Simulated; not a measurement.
# Charge state −1 of H_i (bond centre, by O) in MgO (Fm-3m), part 2 of 2

One charge state (−1) of a hydrogen interstitial in MgO (Fm-3m), run in a cell of 54 host atoms with 1 H put in.

Plane-wave PAW DFT, r2SCAN; relaxation and single points of a defect supercell at fixed charge in a uniform background.

So far: The structure; Relaxation, r2SCAN.

### 3. Levels and charges at this geometry

Level of this step: plane-wave PAW DFT, r2SCAN; single point of a charged defect supercell on the structure relaxed with r2SCAN; PAW set soft_1.

Defect states can disperse in a cell of this size, so the energy is taken again at a 2×2×2 shifted mesh, on the relaxed structure. This run also reports how far each state near the gap is spread.

The sampling is now a 2×2×2 shifted mesh.

Input file qm1.point/input.yaml:

```yaml
crystal:
  checkpoint: "../qm1.relax.run"
  host: checkpoint
total_charge: -1
basis:
  ecutwfc: 500
  xc_grid: 2
hamiltonian:
  xc: r2scan
  pseudopotentials: { kind: paw, paw: { folder: soft_1 } }
kpoints:
  mp_grid: { grid: [2, 2, 2], shift: [0.5, 0.5, 0.5] }
scf:
  occupations: { method: fermi_dirac, width: 0.01 }
  max_iter: 80
output:
  forces: true
  eigenvalues: true
  charged_corrections:
    epsilon: 3.24
    static_epsilon: 10.37
    defect_position: [0.416667, 0.583333, 0.583333]
  eigenstates: { localisation: true }
  populations: true
  band_densities: [{ bands: [v1, v1] }, { bands: [c1, c1] }]
  write_density: true
  write_potential: true
  volumetric_format: npy
checkpoint:
  read: "../qm1.relax.run"
  write: "../qm1.point.run"
  compress: false
  write_wavefunctions: false
  write_every: 100000
```

On the command line:

```
dft run input.yaml --threads 4 --pin off --max-ram 7536MiB --backend cpu --events-out ev --progress --plain --runs-dir out
```

Numbers of over 12 decimals in the logs are rounded to 6 here.

The log of the run:

```text
[...]
Warning: at least one further symmetry operation maps every atom of the structure, as the run holds it, onto an atom to within 3.37e-5 (fractional), and is not used: no operation is sought that the atoms, as the run holds them, miss by more than 2.00e-5, [...]
crystal.checkpoint: the structure is that of <dir>, a `relax` run, at its step 14: its result, under r2scan at a charge of -1 e; 55 atoms read, 0 with a starting moment; crystal.structure_sha256 for this input is
[...]
Crystal: 55 atoms, lattice volume = 502.776 Å³
Basis set: ecut = 500 eV, 12675 PW (Γ), exchange–correlation on 144×144×144 points (8 copies of the dense FFT grid, shifted against one another)
Bands: 272, of which v1, the nominal top of the filled ones, is band 217 counted from 1 (216 counted from 0)
Symmetry: 1 space group operations
[...]
k-points: 4 of 8 (time reversal used)
[...]
SCF iter   6: F=-67455.453216 eV  HF=-67455.453216 eV  |F-HF|=1.98e-8  |Δ(HF+E_count)|=   3.80e-7  Δρ=4.82e-6  dr2=6.71e-8  dr2_τ=1.11e-8  ethr=2.30e-11  ⟨swp⟩=10.0  Hψ=7435  notcnv=0
SCF 1 converged in 6 iterations: F = -67455.453216 eV  dr2 = 6.71e-8
[...]
SCF converged after 6 iterations
Free energy (F): -67455.453216 eV
[...]
Internal energy: -67455.453216 eV  (E = F + TS)
E sigma→0 (E₀):  -67455.453216 eV
Fermi energy:    12.312545 eV
[...]
--- Forces (eV/Å), atoms counted from 1 ---
  atom   1  Mg    -0.00484592    -0.00157887    -0.00085506
  atom   2  O     -0.01567201    -0.00116466    -0.00382188
  [... 13 atoms left out ...]
  atom  16  O      0.04095762    -0.00086986     0.04679142
  [... 11 atoms left out ...]
  atom  28  O      0.00399880     0.04123074     0.04239564
  atom  29  Mg     0.02489394    -0.01614715     0.02566657
  atom  30  O      0.00753784     0.01327581     0.00533446
  [... 2 atoms left out ...]
  atom  33  Mg     0.02355756     0.02519221    -0.01606598
  atom  34  O      0.00719683     0.00396886     0.01266913
  atom  35  Mg    -0.02596293    -0.02318023    -0.02419036
  [... 11 atoms left out ...]
  atom  47  Mg     0.00812858    -0.00605221    -0.00903092
  [... 3 atoms left out ...]
  atom  51  Mg     0.00759820    -0.00840060    -0.00614755
  [... 3 atoms left out ...]
  atom  55  H     -0.04556607    -0.04374533    -0.04487707
  max |Σ_I F_I| component: 2.80e-2 eV/Å
--- Charged-cell corrections in eV (Makov–Payne, q = -1.000 e, ε = 3.240 of the electrons, 10.370 with the ions) ---
[...]
E_corr1          = +0.807157  (monopole, q²α_M/2εL)
  F Makov-Payne    = n/a  (the rows are of the electrons' constant alone; dft place-levels tells what screens the charge)
[...]
--- Band table (eV) ---
[...]
[... further k-points left out ...]
--- Löwdin populations: 55 sites ---
  site symbol       q [e]
     0     Mg      8.4393
     1      O      7.4341
  [... 13 atoms left out ...]
    15      O      7.4441
  [... 11 atoms left out ...]
    27      O      7.4441
    28     Mg      8.4364
    29      O      7.4258
  [... 2 atoms left out ...]
    32     Mg      8.4364
    33      O      7.4258
    34     Mg      8.4361
  [... 11 atoms left out ...]
    46     Mg      8.4367
  [... 3 atoms left out ...]
    50     Mg      8.4367
  [... 3 atoms left out ...]
    54      H      1.7493
  spilling = 0.008749 (of n_electrons = 434.000000)
--- Band densities, each state counted as filled ---
  window                                       electrons  max residual (eV)  cut levels
  bands: [v1, v1]                               2.000000             2.6e-9           0
  bands: [c1, c1]                               2.000000             6.9e-5           0
```

Elapsed: 63 s, on 4 threads of Arm Neoverse V1, shared host; peak memory 3.4 GiB.

In the SCF lines HF is the Harris–Foulkes energy and dr2 the Hartree energy of the density residual, in eV; the loop may stop once dr2 is under the threshold and the program's other checks hold. Hψ counts applications of the Hamiltonian.

Under r2SCAN at a 2×2×2 shifted mesh the largest force component on this structure is 0.05 eV/Å.

From eigenstates.tsv, first k-point; energies on the run's zero. The participation number counts the atoms that a state is spread over, of 55; bands count from 0.

```
spin  band  energy (eV)  occupation  participation  largest share on  share
both   211        7.379        2.00           13.5               O10   0.18
both   212        7.455        2.00           20.4               O10   0.12
both   213        7.455        2.00           20.4               O10   0.12
both   214        7.777        2.00           15.7               O16   0.15
both   215        7.777        2.00           15.6               O12   0.13
both   216       10.520        2.00            4.8               H55   0.39
both   217       13.947        0.00           52.7               O36   0.02
both   218       15.770        0.00           52.7               O36   0.03
both   219       16.393        0.00           46.7               O16   0.03
both   220       16.393        0.00           46.7               O28   0.04
both   221       16.468        0.00           49.2               O54   0.03
```

Under r2SCAN at the first k-point of a 2×2×2 shifted mesh, the highest filled state is spread over 5 of 55 atoms, and the lowest empty one, 3.43 eV above it, is spread over 53 of 55 atoms.

Valence electrons by atom (Löwdin), nearest atoms first, with the excess over far atoms of the same element, which can also hold differences between inequivalent host sites (the log counts sites from 0):

```csv
atom,distance from the centre (Å),electrons,excess
Mg35,1.02,8.436,-0.002
O28,1.22,7.444,0.015
H55,1.45,1.749,-
Mg33,2.29,8.436,-0.002
Mg29,2.29,8.436,-0.002
O34,2.37,7.426,-0.004
O30,2.37,7.426,-0.004
Mg51,2.38,8.437,-0.002
```

Smooth density of the highest filled band in the ac plane at fractional y = 0.583, through the centre, with atoms of H within 0.45 Å of it.

Ten steps, logarithmic in the rise over the least value, from '0' (0.0 Å⁻³) to '9' (1.2 Å⁻³), each cell a mean:
```
0000000000000000000000000
0000000000000000000000000
0000000000000000000000000
0012100000000000000000000
0013310000000000000000000
0001100000000000000000000
0001111000000000000000000
0013454310000000000000000
0014678641000000000000000
0002589862000000000000000
0011368863010000000000000
0012136663022000000000000
0012212442023100000000000
0001210121012100000000000
0000000000000000000000000
0000000000000000000000000
0000000000000000000000000
0000000000000000000000000
0000000000000000000000000
0000000000000000000000000
0000000000000000000000000
0000000000000000000000000
0000000000000000000000000
0000000000000000000000000
```
Columns run along a (8.9 Å), rows up along c (8.9 Å). Atoms in or near the plane, at fractional coordinates: H at (0.25, 0.58).

Smooth density of the lowest empty band in the ac plane at fractional y = 0.583, through the centre, with atoms of H within 0.45 Å of it.

Ten steps, logarithmic in the rise over the least value, from '0' (0.02 × 1e-2 Å⁻³) to '9' (2.13 × 1e-2 Å⁻³), each cell a mean:
```
3234556665567777665666655
4323456665456777764456665
4343356654334677753335666
5344346664365467753664566
6423225665367546763575466
5420013555435435665355356
5432221245543335555533355
5423454224565555555555556
5423577622466666655566666
5422589852246666554456666
4320368863124556542334555
4331035653112345532553355
3344202343114434432575234
2234311222223432333255333
2122334434443332223433343
3223345555565543334565555
5434455665566665434567776
6433456665556666543467777
6432356654334566542345777
6446435664365456642554577
6446634665367546653575456
5424533555446535654355245
3332123455543335555432233
2234445555566556655655444
```
Columns run along a (8.9 Å), rows up along c (8.9 Å). Atoms in or near the plane, at fractional coordinates: H at (0.25, 0.58).

Electrostatic potential energy in the ac plane at fractional y = 0.583, through the centre, with atoms of H within 0.45 Å of it. With pseudopotentials it is smooth inside the atoms' cores, unlike the true potential.

Ten even steps from '_' (-21 eV) to '@' (12 eV), each cell a mean:
```
**==++%%@@@@@@@@##====##%%@@@@@@%%++==**%%@@@@@@%%
@@%%%%%%@@@@@@@@@@%%%%%%@@@@@@@@@@%%%%%%%%@@@@@@@@
@@@@%%%%@@@@@@@@@@@@@@%%@@@@@@@@@@@@@@%%@@@@@@@@@@
@@@@%%**%%@@@@@@@@@@%%++**@@@@@@@@@@@@****%%@@@@@@
%%@@@@%%%%@@@@%%%%@@@@++==##@@%%%%%%@@##--**@@@@%%
++**%%@@@@@@%%**++**%%%%####@@##++++##%%####@@%%**
__..**@@@@@@%%++....**%%@@@@@@##::__--##@@@@@@%%++
..__--##@@@@@@##::__::##@@@@@@%%==____++%%@@@@@@**
**--==##@@####%%##--==##%%@@@@@@%%++==**%%@@@@@@%%
@@%%##%%@@++__++@@%%##%%@@@@@@@@@@%%%%%%%%@@@@@@@@
@@@@@@@@@@@@==++@@@@@@@@@@@@@@@@@@@@@@%%@@@@@@@@@@
@@@@@@@@@@@@@@%%@@@@@@@@%%@@@@@@@@@@@@**++%%@@@@@@
%%@@%%**%%@@@@%%%%@@@@@@####@@%%%%%%@@##--**@@%%%%
++##%%##%%@@%%**==++%%@@%%##%%##++++##%%####%%%%**
__::##@@@@@@%%++____++%%@@@@@@##::__--##@@@@@@%%==
____==%%@@@@@@##::__::##@@@@@@%%==____++%%@@@@%%**
**==++%%@@@@@@@@##++++##%%@@@@@@%%++==**%%@@@@@@%%
%%%%%%%%@@@@@@@@@@%%%%%%@@@@@@@@@@%%%%%%%%@@@@@@@@
@@@@%%%%@@@@@@@@@@@@@@%%@@@@@@@@@@@@@@%%@@@@@@@@@@
@@@@##++##@@@@@@@@@@%%**##@@@@@@@@@@@@****%%@@@@@@
%%@@%%====%%@@%%%%%%@@++==##@@%%%%%%@@##--**@@%%%%
==##%%##**%%%%**++**%%%%**##@@##++++##%%####%%%%++
__::**@@@@@@%%++....++%%@@@@@@##::__--##@@@@@@%%==
..__==%%@@@@@@##::__::##@@@@@@%%==____++%%@@@@@@**
```
Columns run along a (8.9 Å; values clipped at the 3rd and 97th percentile), rows up along c (8.9 Å). Atoms in or near the plane, at fractional coordinates: H at (0.25, 0.58).

From the caveats of place-levels on the r2SCAN run of this state at a 2×2×2 shifted mesh, each cut to its opening words:

- charge −1: its alignment with the host at atomic sites is doubtful: the cell is too small to show whether the defect's potential has decayed: take a larger one

### 4. Outcome

```
charge                                                                 : −1
total moment                                                           : none, the run has no spin polarisation
energy gained in the first finished relaxation of this state as set up : 10.73 eV, from the start as set up
largest displacement from the places given at the start                : 1.45 Å
neighbours of H55                                                      : Mg 1.76, Mg 1.77, Mg 1.77, Mg 1.77, O 2.06, O 2.06, O 2.06, O 2.07 Å
correction by place-levels, image charge and alignment (r2SCAN)        : 0.22 eV
highest filled state at the first k-point                              : spread over 5 of 55 atoms
lowest empty state at the first k-point                                : 3.43 eV above it, spread over 53 of 55 atoms
```

At charge −1 the cell relaxes by 10.73 eV from its start (a figure that depends in part on that start) in its first finished relaxation; after the last one (r2SCAN) atoms stand up to 1.45 Å from the places given at the start; at the first k-point the highest filled state is spread over 5 of 55 atoms and the lowest empty one lies 3.43 eV above it. place-levels (r2SCAN) holds charge −1 at 0 μB, and puts (0/−1) at 3.72 eV (no change of the lowest state) above the valence top, with a gap of 5.68 eV. The energy fell by 10.732 eV from the randomly displaced start; against the sites as typed, H55 ends farthest off, by 1.45 Å, once the mean shift is taken out. H55 ends 1.45 Å from where it was put, so the defect's name tells the start alone. Against a neutral run at the same places, place-levels reads the difference in charge as narrow (0.64 Å where it is widest against the cell, wide from 1.26 Å); the carrier so read can be that of either run. What this leaves open: the images are only 8.9 Å apart; r2SCAN makes the gap too small and tends to spread out bound carriers.

[Logs are printed without paths, hosts, clocks, repeated set-up lines and the standing remarks that a program may print on its own settings, such as how far it seeks lower states.]

[Hosts, paths, dates, database ids (printed as entryN), source tags and the programs' standing remarks are cut or masked in the printed files.]

[A defect's name tells the site on which it was built; relaxed atoms can leave that site.]

[For some hosts the program warned that the k-mesh of the response run may be too coarse for force constants and the static dielectric constant; such warnings are not shown here.]
